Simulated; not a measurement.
# Optical spectrum of GdCu2C2 (model structure), level by level, part 2 of 2

Aim: to see which settings the spectrum of GdCu2C2 (model structure) depends on, and what each costs. The cell was made here by substitution or stacking, whether or not such a phase is known. It was built so: All Au replaced by Cu and Si replaced by C in the I4/mmm structure of GdSi2Au2.

DFT, PBE, plane-wave PAW, default files, scalar-relativistic, independent-particle optical response without local fields.

So far. Step 4 (Functional PBEsol): The conductivity's main peak above 1 eV hardly moves (9.836 to 9.820 eV), the Drude plasma energy along the first axis goes from 4.85 to 4.88 eV and the centre of weight of the strongest loss peak stays at 16.8 eV, at about the same cost.

**6. Functional LDA (continued)**

Level of this step: DFT, LDA, plane-wave PAW, default files, scalar-relativistic, independent-particle optical response without local fields.

The runs together, line E ∥ x or y. Im ε, E ∥ x or y against photon energy; read off at these points:

```csv
photon energy (eV),base run,functional LDA
1.0,16.8,17.3
2.0,8.36,8.45
3.0,8.27,8.14
3.8,11.9,11.8
4.0,11.0,10.9
5.0,7.53,7.51
6.0,6.37,6.52
7.0,7.83,7.75
8.0,5.49,5.60
9.0,5.85,5.93
10.0,5.86,5.79
11.0,3.60,3.54
12.0,2.09,2.05
13.0,1.42,1.39
14.0,1.08,1.07
15.0,1.12,1.11
16.0,0.829,0.841
17.0,0.622,0.614
18.0,0.632,0.616
19.0,0.678,0.660
20.0,0.807,0.845
21.0,0.804,0.819
22.0,0.893,0.926
23.0,1.10,1.07
24.0,1.30,1.34
25.0,1.43,1.47
```

The conductivity's main peak above 1 eV goes from 9.84 to 9.80 eV, the Drude plasma energy along the first axis goes from 4.85 to 4.82 eV and the centre of weight of the strongest loss peak stays at 16.8 eV, at about the same cost.

**7. Bands for a narrow window**

The geometry of step 3 again, with the band count changed.

How many empty bands does the window need?

This step: DFT, PBE, plane-wave PAW, default files, scalar-relativistic, independent-particle optical response without local fields.

Input file input.yaml:

```yaml
crystal:
  lattice:
    - [-1.8096587089, 1.8096587089, 4.3696393236]
    - [1.8096587089, -1.8096587089, 4.3696393236]
    - [1.8096587089, 1.8096587089, -4.3696393236]
  atoms:
    - { symbol: Gd, position: [0.0, 0.0, 0.0], spin: 7.0 }
    - { symbol: Cu, position: [0.25, 0.75, 0.5], spin: 0.6 }
    - { symbol: Cu, position: [0.75, 0.25, 0.5], spin: 0.6 }
    - { symbol: C, position: [0.5859588294, 0.5859588294, 0.0] }
    - { symbol: C, position: [0.4140411706, 0.4140411706, 0.0] }
magnetization:
  spin_polarized: true
kpoints:
  mp_grid: { grid: [11, 11, 11] }
scf:
  occupations: { method: fermi_dirac, width: 0.1 }
hamiltonian:
  xc: pbe
  pseudopotentials: { kind: paw }
output:
  optics:
    e_range: [0, 25]
    de: 0.05
    sigma: 0.15
    drude_damping: 0.1
    nscf_kmesh: { grid: [13, 13, 13] }
    bands: { spectra_wanted_up_to: 10 }
```

Launch:

```bash
> dft run input.yaml --threads 2 --pin off --max-ram 5120MiB --backend cpu --events-out ev --progress --plain --runs-dir out
```

Numbers of over 12 decimals in the logs are rounded to 6 here.

Output:

```text
[...]
Crystal: 5 atoms, lattice volume = 57.240 Å³
Basis set: ecut = 420 eV, 1083 PW (Γ)
Bands: 44, of which v1, the nominal top of the filled ones, is band 32 counted from 1 (31 counted from 0)
[...]
k-points: 126 of 1331
[...]
SCF 1 converged in 19 iterations: F = -23083.180115 eV  dr2 = 7.73e-13
[...]
SCF converged after 19 iterations
Magnetization: 6.9069 μB (35.4535 up, 28.5465 down)
[...]
Free energy (F): -23083.180115 eV
[...]
Fermi energy:    17.262644 eV
[...]
(head of the table of spectra)
# intraband_term = drude
# n_periodic_directions = 3
[...]
# eps1_interband_at_0_completed(xx yy zz) = 29.282685 29.282685 32.436391
# k_sum = mesh_cells
# eps2_relative_error = 0.0047
# drude_weight_relative_error = 0.0079
# eps1_interband_at_0_relative_error = 0.0084
# f_sum_interband_n_eff(xx yy zz) = 23.328082 23.328082 24.283359
# f_sum_interband_n_eff_momentum_only(xx yy zz) = 23.441146 23.441146 24.569063
# fermi_ev = 17.270524
# fermi_mp_grid = 13 13 13
# fermi_mp_shift = 0 0 0
# occupation_method = fermi_dirac
# smearing_width_ev = 1e-1
# drude_damping_ev = 1e-1
[...]
# drude_plasma_energy_ev(xx yy zz) = 4.850624 4.850624 4.643917
# f_sum_intraband_n_eff(xx yy zz) = 0.976741 0.976741 0.895268
# f_sum_n_eff(xx yy zz) = 24.304823 24.304823 25.178628 of n_electrons = 64.000000
```

Elapsed: 8.7 min, on 2 threads of Arm Neoverse V1, shared host; peak memory 3.6 GiB.

Read-outs, printed or worked out from the files:

| Property | Result |
| --- | --- |
| magnetization | 6.907 μB |
| absolute magnetization | 7.083 μB |
| site moments | 6.841, -8.63e-4, -8.63e-4, -0.02061, -0.02061 μB |
| main peak of the optical conductivity above 1 eV, first axis | 9.836 eV |
| Drude plasma energy, first axis | 4.851 eV |
| bands summed | 57 |
| spectra valid up to | 19.71 eV |
| program's estimate of the k-sum error in Im epsilon | 0.47 % |
| electrons in the f-sum | 24.30 |

The runs together, line E ∥ x or y. Table of Im ε, E ∥ x or y by photon energy; read off at these points:

```csv
photon energy (eV),base run,bands for a narrow window
1.0,16.8,16.8
2.0,8.36,8.37
3.0,8.27,8.27
3.8,11.9,11.9
4.0,11.0,11.0
5.0,7.53,7.53
6.0,6.37,6.37
7.0,7.83,7.83
8.0,5.49,5.49
9.0,5.85,5.85
10.0,5.86,5.86
11.0,3.60,-
12.0,2.09,-
13.0,1.42,-
14.0,1.08,-
15.0,1.12,-
16.0,0.829,-
17.0,0.622,-
18.0,0.632,-
19.0,0.678,-
20.0,0.807,-
21.0,0.804,-
22.0,0.893,-
23.0,1.10,-
24.0,1.30,-
25.0,1.43,-
```

The Drude plasma energy along the first axis stays at 4.85 eV, in 64 % of the base run's time.

**8. Runs side by side**

Times are for 2 threads of Arm Neoverse V1, shared host. The series side by side:

```csv
no.,run,"Drude plasma energy, first axis (eV)",time,memory (GiB)
1,spectrum,4.851,14 min,3.2
2,functional PBEsol,4.877,13 min,3.2
3,"cutoff, 250 eV",4.484,9.4 min,3.3
4,functional LDA,4.824,13 min,3.2
5,bands for a narrow window,4.851,8.7 min,3.6
```

**9. What came out**

- main peak of the optical conductivity above 1 eV, first axis: 9.84 eV
- Drude plasma energy, first axis: 4.85 eV
- centre of weight of the strongest loss peak in the window, first axis: 16.8 eV

The Drude plasma energy along the first axis moves most in “cutoff, 250 eV” (-8 %). It changes by under 1 % in “functional PBEsol”, “functional LDA” and “bands for a narrow window”. Along x the bare Drude plasma energy is 4.9 eV; Re ε first rises through zero at 1.50 eV, far lower, because interband transitions screen the carriers. Im ε is 11 there, so the loss peak at that energy is weak. Across the runs of step 8 the Drude plasma energy, first axis runs from 4.48 eV (cutoff, 250 eV) to 4.88 eV (functional PBEsol), while the wall time spans a factor of 1.6. In the base run ε includes the program's bounded estimate of what the bands above those summed add. The carriers' damping of 0.1 eV is typed, not computed; at 0.8 eV the carriers give 21 % of Im ε along the first axis; the rest comes from the sum over bands, which at low energy also holds close bands and the noise of the mesh. Open f shells are treated without a Hubbard term, which puts f bands too near the Fermi level. Spin-orbit coupling is left out although heavy atoms are present. The magnetic state comes from one start and need not be the lowest. The Fermi-Dirac width of 0.1 eV acts as an electron temperature of 1200 K in the carriers' term.

[Logs are printed without paths, hosts, clocks, repeated set-up lines and the standing remarks that a program may print on its own settings, such as how far it seeks lower states.]

[Hosts, paths, dates, database ids (printed as entryN), source tags and the programs' standing remarks are cut or masked in the printed files.]
